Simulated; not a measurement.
## Vibrations at H_F in K2TiF6 (P-3m1)

Aim: the vibrational modes that H_F brings to K2TiF6 (P-3m1) at charge +1. Model: a cell of 54 host atoms with 1 F taken out and 1 H put in, relaxed beforehand.

Main program and level: unnamed code; plane-wave PAW DFT, r2SCAN; finite-displacement force constants among the atoms nearest to a defect, the others at rest.

## (1) Starting point

The cell holds 54 atoms: 12 K, 6 Ti, 35 F and 1 H. Cell: a = 9.874 Å, b = 9.874 Å, c = 9.207 Å, α = 90.0°, β = 90.0°, γ = 120.0°. It derives from K2TiF6 (space group P-3m1). Nearest the centre at fractional (0.667, 0.491, 0.387): H15 at 0.72 Å, Ti36 at 2.13 Å, F48 at 2.27 Å, F50 at 2.28 Å, F12 at 2.75 Å, F17 at 2.75 Å, F23 at 2.82 Å, F21 at 2.82 Å. The cell carries charge +1.

The cell's shortest repeat is 9.2 Å.

## (2) Vibrational modes, charge +1, moment 1

Displacing only the atoms next to the defect is far cheaper than the whole cell and serves for modes that stay there; each atom costs up to six self-consistent solves.

The 6 atoms nearest to the defect's light atom are displaced in turn, the others stay at rest.

Input file phon.qp1_M1/input.yaml:

```yaml
crystal:
  lattice:
    - [8.55128666, 4.93708766, 0.0]
    - [-8.55128666, 4.93708766, 0.0]
    - [0.0, 0.0, 9.20668918]
  atoms:
    - { symbol: K, position: [0.01594438891, 0.67677980824, 0.34853114139] }
    - { symbol: K, position: [0.31656224883, 0.32711608566, 0.34854885135] }
    - { symbol: K, position: [0.66627521995, -0.01381435921, 0.34219435628] }
    - { symbol: K, position: [0.00046826018, 0.33298245779, 0.1489575686] }
    - { symbol: K, position: [0.33214144551, -0.00117105633, 0.14896236028] }
    - { symbol: K, position: [0.66631235332, 0.67845812675, 0.13272344004] }
    - { symbol: Ti, position: [0.00252498483, 0.00225445161, 0.00013845384] }
    - { symbol: Ti, position: [0.33009471214, 0.66604752473, 0.00014494201] }
    - { symbol: Ti, position: [0.66632849197, 0.33715522831, 0.00503026366] }
    - { symbol: F, position: [0.15676972477, -0.00321376873, 0.38821208856] }
    - { symbol: F, position: [0.49201682559, 0.65796829757, 0.38984222974] }
    - { symbol: F, position: [0.81781182663, 0.32082041541, 0.3942356541] }
    - { symbol: F, position: [-0.00434290511, 0.15066997536, 0.38412009286] }
    - { symbol: F, position: [0.33687558064, 0.82125820535, 0.38412239157] }
    - { symbol: H, position: [0.66603298176, 0.45071275589, 0.32068891256] }
    - { symbol: F, position: [0.175732707, 0.50626886511, 0.38824807631] }
    - { symbol: F, position: [0.51463152006, 0.16913204762, 0.39433558249] }
    - { symbol: F, position: [0.8404912142, 0.83223739047, 0.38983028545] }
    - { symbol: F, position: [0.16003469739, 0.15943655895, 0.1128436028] }
    - { symbol: F, position: [0.48927496584, 0.82424878066, 0.11304426021] }
    - { symbol: F, position: [0.8183572074, 0.49214787069, 0.12727840684] }
    - { symbol: F, position: [0.17265007382, 0.66576954187, 0.11289311813] }
    - { symbol: F, position: [0.51456746613, 0.34029875164, 0.12759796771] }
    - { symbol: F, position: [0.84338656294, 0.00132181394, 0.11305880322] }
    - { symbol: F, position: [0.00097971926, 0.84395087814, 0.11271441159] }
    - { symbol: F, position: [0.33164201711, 0.5092734528, 0.11270218231] }
    - { symbol: F, position: [0.66633318535, 0.17654671843, 0.11187873167] }
    - { symbol: K, position: [0.00096852296, 0.66999348191, 0.85256849749] }
    - { symbol: K, position: [0.3316060836, 0.33534270289, 0.85255137994] }
    - { symbol: K, position: [0.66631766268, -0.00464031983, 0.86298231448] }
    - { symbol: K, position: [0.01432723837, 0.33287892675, 0.65558114508] }
    - { symbol: K, position: [0.3182066575, -0.0151782172, 0.65558605127] }
    - { symbol: K, position: [0.66627784053, 0.67616959717, 0.65857078536] }
    - { symbol: Ti, position: [-0.00251816653, -0.00403807065, 0.50033707834] }
    - { symbol: Ti, position: [0.33505292874, 0.66474331207, 0.50035154359] }
    - { symbol: Ti, position: [0.66624443067, 0.31210992693, 0.51573738536] }
    - { symbol: F, position: [0.15862475451, 0.00174873294, 0.88620966264] }
    - { symbol: F, position: [0.48958632981, 0.66775833945, 0.88764156017] }
    - { symbol: F, position: [0.82642377082, 0.34578055829, 0.89050679544] }
    - { symbol: F, position: [0.00064768151, 0.15973031656, 0.88786146836] }
    - { symbol: F, position: [0.33197550401, 0.8254008522, 0.88787086979] }
    - { symbol: F, position: [0.66622360355, 0.49483607756, 0.89145678117] }
    - { symbol: F, position: [0.17393535935, 0.50944115969, 0.88625223003] }
    - { symbol: F, position: [0.50601014058, 0.18565915296, 0.89069999236] }
    - { symbol: F, position: [0.8430004283, 0.84446519626, 0.88766768664] }
    - { symbol: F, position: [0.15705472657, 0.15605469518, 0.6112109408] }
    - { symbol: F, position: [0.49156101705, 0.82559025318, 0.61170906776] }
    - { symbol: F, position: [0.81502055542, 0.50607297251, 0.58159254645] }
    - { symbol: F, position: [0.17549876424, 0.665283876, 0.61124049052] }
    - { symbol: F, position: [0.51748891732, 0.35733439035, 0.58156611182] }
    - { symbol: F, position: [0.84098640452, 0.00032218958, 0.6117064966] }
    - { symbol: F, position: [-0.00044814504, 0.84240436975, 0.61763421267] }
    - { symbol: F, position: [0.33296627584, 0.50910867713, 0.61765451] }
    - { symbol: F, position: [0.66625222017, 0.17617405717, 0.64231612189] }
  host:
    repeats: [1, 1, 2]
    atoms:
      - { symbol: K, position: [0.0, 0.66666667, 0.70027265] }
      - { symbol: K, position: [0.33333333, 0.33333333, 0.70027265] }
      # ... 25 more atoms of the perfect host
total_charge: 1
basis:
  ecutwfc: 500
  xc_grid: 2
hamiltonian:
  xc: r2scan
kpoints:
  mp_grid: { grid: [1, 1, 1] }
magnetization:
  spin_polarized: true
  initial_magnetization: 1
  spin_locking: { lock_magnetization: hard }
scf:
  occupations: { method: fermi_dirac, width: 0.01 }
  max_iter: 100
output: {}
checkpoint:
  read: "../qp1_M1.relax_smeared.run"
  write: "../phon.qp1_M1.run"
  compress: false
  write_wavefunctions: false
  write_every: 100000
phonons:
  supercell: [1, 1, 1]
  displaced_sites: [11, 14, 16, 20, 22, 35]
```

Run with:

```
$ dft run input.yaml --threads 4 --pin off --max-ram 7536MiB --backend cpu --events-out ev --progress --plain --runs-dir out
```

Numbers of over 12 decimals in the logs are rounded to 6 here.

Output:

```text
[... repeated set-up lines and file paths are left out, and long positions are rounded to six places ...]
Warning: basis.xc_grid 2: finite-displacement phonons take 5 at the least, and a number is run as typed, so the frequencies can be off [figures from the program's tests cut]
Warning: This run holds its total moment fixed (magnetization.spin_locking.lock_magnetization: hard) and mixes its density by anderson or broyden (scf.mixing.algorithm, typed or taken by auto). [...]
Engine: dft, x86_64-unknown-linux-gnu
Pseudopotentials: kind: paw
Pseudopotential: K, paw, valence charge 9, recommended cutoff 500 eV (meta_gga), K.paw
Pseudopotential: Ti, paw, valence charge 12, recommended cutoff 500 eV (meta_gga), Ti.paw
Pseudopotential: F, paw, valence charge 7, recommended cutoff 500 eV (meta_gga), F.paw
Pseudopotential: H, paw, valence charge 1, recommended cutoff 500 eV (meta_gga), H.paw
Functional definition: r2SCAN
  parameter k0 = 0.174
  parameter k1 = 0.065
  parameter a1 = 4.9479
  exchange = r2scan_x(k0 = k0, k1 = k1, a1 = a1)
  correlation = r2scan_c
Crystal: 54 atoms, lattice volume = 777.384 Å³
Basis set: ecut = 500 eV, 19725 PW (Γ), exchange–correlation on 150×150×144 points (8 copies of the dense FFT grid, shifted against one another)
Bands: 267, of which v1, the nominal top of the filled ones, is band 213 counted from 1 (212 counted from 0)
Symmetry: 1 space group operations
k-points: 1
Non-local potential: K, projectors of the file, l = 0: 3, l = 1: 2, l = 2: 2
Non-local potential: Ti, projectors of the file, l = 0: 3, l = 1: 2, l = 2: 3, l = 3: 1
Non-local potential: F, projectors of the file, l = 0: 2, l = 1: 2, l = 2: 1
Non-local potential: H, projectors of the file, l = 0: 2, l = 1: 1
PAW form: soft (Blöchl's): semilocal exchange-correlation on the pseudo side does not see the compensation charge
PAW frozen core: K, regenerated for the run's functional (the file was generated under x = pbe(κ = 0.804, μ = 0.219515), c = pbe(β = 0.066725))
PAW frozen core: Ti, regenerated for the run's functional (the file was generated under x = pbe(κ = 0.804, μ = 0.219515), c = pbe(β = 0.066725))
PAW frozen core: F, regenerated for the run's functional (the file was generated under x = pbe(κ = 0.804, μ = 0.219515), c = pbe(β = 0.066725))
PAW one-centre angular grid: K, 302 points (default); XC on 160 Gauss nodes
PAW one-centre angular grid: Ti, 590 points (default); XC on 160 Gauss nodes
PAW one-centre angular grid: F, 302 points (default); XC on 160 Gauss nodes
PAW one-centre angular grid: H, 302 points (default); XC on 160 Gauss nodes
Initial density: read from a saved state, or passed on in memory by an earlier SCF of this step, an earlier step, the calling program or the single point that the run made first
Stability of the state it starts from, as read at its close in the collinear treatment: not read, because the mixer in use, unlike msr1, does not test its closes by its own steps (another_mixer); its run was given moments
Starting moments: Σ|m| = 1 μB on 54 of 54 sites; this step starts from the density that it was given
Initial wavefunctions: those read from a saved state, or passed on in memory by an earlier step or the calling program
Functional: x = r2scan, c = r2scan; τ floored in thin density (d = 2e-4 eV/Å³)
iter 1 solved again at ethr=4.05e-12 eV; its pass at ethr=3.10e-3 eV (dr2=1.72e-8 eV) is discarded
SCF iter   1: F=—  HF=-61981.517726 eV  |F-HF|=—  |Δ(HF+E_count)|=         —  Δρ=6.77e-7 (↑6.77e-7 ↓6.53e-7)  dr2=1.72e-8  dr2_τ=1.86e-10  dr2_m=2.84e-11  M=1.000 μB ∫|m|=1.038 μB  β_m=1.20  ethr=4.05e-12  ⟨swp⟩=1.0  Hψ=1490  notcnv=0
preconditioner: auto → Resta (q_TF=auto, 2.467 Å⁻¹)  ε∞=3.4  [insulator: Δε(μ)=4.123 eV  Ē_g=16.862 eV  σ=0.010 eV  W_gap=1.00  n_scr=198 (ndim 8)  ℏωp=25.9 eV  f_vac=0.091  D(μ)=0.00/eV (n_scr^D=0)  ε∞_Penn≈3.4]
[...]
SCF 35 converged in 11 iterations: F = -61981.517689 eV  dr2 = 1.67e-12
[...]
SCF 36 converged in 5 iterations: F = -61981.517692 eV  dr2 = 3.74e-12
[...]
SCF 37 converged in 11 iterations: F = -61981.517703 eV  dr2 = 1.76e-12
[...]
SCF 38 converged in 5 iterations: F = -61981.517705 eV  dr2 = 4.59e-12
SCF converged after 2 iterations
Stability not checked: this state was not tested for a lower state beside it, because the mixer in use, unlike msr1, does not test its closes by its own steps (another_mixer; see scf.mixing.algorithm and scf.lower_state_search)
Magnetization: 1.0000 μB (213.0000 up, 212.0000 down)
Absolute magnetization: 1.0394 μB (∫|ρ↑−ρ↓|, with the PAW one-centre terms)
Spin contamination: 0.0021 ħ² per cell (⟨S²⟩ above its minimum at these occupations)
Per-site moments (μB) at R_I (Å): [(0.000968067, 1.113047), (0.000973634, 1.113010), (4.518262764229647e-5, 1.112040), [... 51 left out ...]
Free energy (F): -61981.517726 eV
Harris-Foulkes:  -61981.517726 eV  (|F-HF|=1.46e-11)
Internal energy: -61981.517726 eV  (E = F + TS)
E sigma→0 (E₀):  -61981.517726 eV
Fermi energy:    3.471722 (↑ 3.927766, ↓ 3.241716) eV
--- Per-component energies (eV) ---
  E_band       = -4394.010278
  E_kinetic    = 11972.667073
  E_local      = -36177.428906  (includes V_loc(G=0)·N_el)
  E_nonlocal   = 2693.841360
  E_hartree    = 13761.545818
  E_xc         = -4959.238083
  E_vxc        = -7133.306209  (∫ρ·V_xc dr)
  E_paw        = -22872.506093  (= ΣΔE_a)
  E_vpaw       = -3766.061352  (= ΣTr[D̂ρ^β])
  E_aug_tail   = 0.036110  (compensation charges beyond the density's cutoff)
  E_vtau       = 493.150036  (kinetic-family band-sum trace: ∫τ·v_τ [+ j·A + Jᵃ·Aᵃ] dr)
  E_ewald      = -26395.461338
  E_core_change = -4.973667  (= ΣΔE_core)
  E_smearing   = -0.000000  (= −TS)
  E_closure    = 0.000000  (closes the sum)
  E_deformation_potential = 13.277136  (in the stress; not in F)
  Σ components = -61981.517726   (vs F -61981.517726, Δ=0.00e0)
--- Forces (eV/Å), atoms counted from 1 ---
  atom   1  K     -0.00004483     0.00035824     0.00021486
  atom   2  K     -0.00008885    -0.00021341     0.00016597
  [... 8 atoms left out ...]
  atom  11  F     -0.00006866     0.00027965    -0.00032343
  atom  12  F      0.00087426     0.00005236    -0.00019646
  [... 2 atoms left out ...]
  atom  15  H      0.00166792    -0.00085612     0.00015465
  [... 1 atom left out ...]
  atom  17  F      0.00021657    -0.00054746    -0.00048838
  atom  18  F     -0.00001639     0.00003620    -0.00017812
  [... 2 atoms left out ...]
  atom  21  F      0.00084817    -0.00066766    -0.00030217
  [... 1 atom left out ...]
  atom  23  F      0.00078894    -0.00055667    -0.00103973
  [... 12 atoms left out ...]
  atom  36  Ti    -0.00297007     0.00134697    -0.00162860
  [... 11 atoms left out ...]
  atom  48  F      0.00029889     0.00033299    -0.00001860
  [... 1 atom left out ...]
  atom  50  F      0.00007709    -0.00040915     0.00003975
  [... 4 atoms left out ...]
  max |Σ_I F_I| component: 2.46e-3 eV/Å
--- Band table (eV) ---
  k-point 0 ↑: bands = ["-56.7494", "-56.2421", "-56.0664", "-56.0661", [... 259 left out ...] "13.5677", "13.6364", "13.6429", "13.6670"]
  k-point 0 ↓: bands = ["-56.7302", "-56.2369", "-56.0663", "-56.0660", [... 259 left out ...] "13.5752", "13.6382", "13.6538", "13.6697"]
--- Phonons: 36 displaced members + reference (amplitude 0.0025 Å, Σ member SCF iterations 277) ---
  symmetry images taken by strict's conditions (phonons.symmetry_images: auto; settled by no image being taken that strict refuses)
  force constants formed among 6 of 54 sites (F 11, H 14, F 16, F 20, F 22, Ti 35); the other 48 at rest. The modes move the named sites alone.
  the frequencies, the zero-point energy and the sums are of the block with the acoustic sum rule laid on its rows. Row sums over every site: 5.6e-2 eV/Å² at the most
  transpose residual: 2.6e-4 eV/Å²
  largest component of a force at the reference: 3.0e-3 eV/Å on a named site, 2.0e-3 eV/Å on a site at rest
  frequencies among the named sites at Γ of the cell (cm⁻¹): 120.32 140.29 153.35 160.30 183.56 212.15 242.69 250.22 300.55 317.22 330.92 352.99 454.22 465.19 498.73 613.63 630.77 705.95
  unstable modes among the named sites: 0
  frequencies as built, with no sum rule (cm⁻¹): 120.13 140.88 153.28 160.42 184.10 212.59 242.99 250.32 300.66 317.00 331.19 353.10 454.23 465.07 498.68 613.51 630.74 705.97
  zero-point energy: 0.380201 eV/cell   skipped modes (ω ≤ 0): 0
  not written: the harmonic force-constant file, the file of eigenvectors (these modes' are written with the force constants), the density of states and the dispersion, which are of every site
```

Run time: 9.1 min. Hardware: 4 threads of Intel Xeon Platinum 8259CL at 2.50GHz (Skylake/Cascade Lake), shared host; peak memory 2.4 GiB; 35 min of CPU time.

Frequencies (cm⁻¹): 120, 140, 153, 160, 184, 212, 243, 250, 301, 317, 331, 353, 454, 465, 499, 614, 631, 706.

The highest modes, neighbours within 0.3 cm⁻¹ together, with the atoms that hold the largest share of the mass-weighted motion:

```csv
mode (cm⁻¹),modes,mostly on,share
706,1,H15,0.91
631,1,2 F atoms,0.64
614,1,Ti36 and 2 F,0.99
499,1,2 F atoms,0.93
465,1,Ti36,0.82
454,1,2 F atoms,0.87
353,1,H15,0.67
331,1,H15,0.75
317,1,Ti36,0.47
301,1,Ti36,0.42
250,1,4 F atoms,0.93
243,1,4 F atoms,0.91
```

Displacements in the mode at 706 cm⁻¹, the longest set to 1:

```csv
atom,x,y,z
H15,0.41,-0.24,0.88
F17,0.00,0.03,0.02
F12,-0.03,-0.02,0.02
Ti36,0.00,0.00,-0.03
```

The same force constants with one atom's mass changed (harmonic; one of equivalent atoms and modes; a selection: the three modes with most weight on each atom were tried, and rows pass where the shift fits the atom's share). 0.113 u is the muon, whose zero-point motion makes the harmonic value poor.

```csv
atom,mass (u),new mass (u),mode (cm⁻¹),with the new mass (cm⁻¹),old over new
H15,1.008,0.113,706,2082,0.339
H15,1.008,2.014,706,502,1.406
```

## (3) Results

| Item | Value |
| --- | --- |
| atoms displaced | 6 |
| highest modes | 706, 631, 614, 499 cm⁻¹ |
| highest mode lies on | H15, share 0.91 |

**Reading.** The highest mode among the displaced atoms lies at 706 cm⁻¹, with a share of 0.91 on H15. More than 3 % above the host's highest zone-centre mode (662 cm⁻¹, from a linear-response run of the host's unit cell, which may be at another functional or a lower cutoff, so it is good to some per cent) lie 706 cm⁻¹ (H15). A mode above the host's spectrum can't spread into the crystal, and holding atoms can only lower the highest mode, so that one is local unless the host has higher modes off the zone centre. In the relaxed cell the nearest neighbours of H15 are F23 at 2.23 Å, F21 at 2.23 Å and Ti36 at 2.26 Å. Deuterium moves the 706 cm⁻¹ mode to 502 cm⁻¹, a ratio of 1.406 against √2 = 1.414 for a hydrogen on a fixed wall. The deuterium mode falls into the host's spectrum, where it can mix. Limits: harmonic modes at zero temperature, the far atoms held, one cell of 54 atoms sampled at the zone centre, and r2SCAN's own bond lengths, which move frequencies by a few per cent. The run warns that the grid of the exchange–correlation energy is coarse for finite displacements.

[Logs are printed without paths, hosts, clocks, repeated set-up lines and the standing remarks that a program may print on its own settings, such as how far it seeks lower states.]

[Hosts, paths, dates, database ids (printed as entryN), source tags and the programs' standing remarks are cut or masked in the printed files.]

[For some hosts the program warned that the k-mesh of the response run may be too coarse for force constants and the static dielectric constant; such warnings are not shown here.]
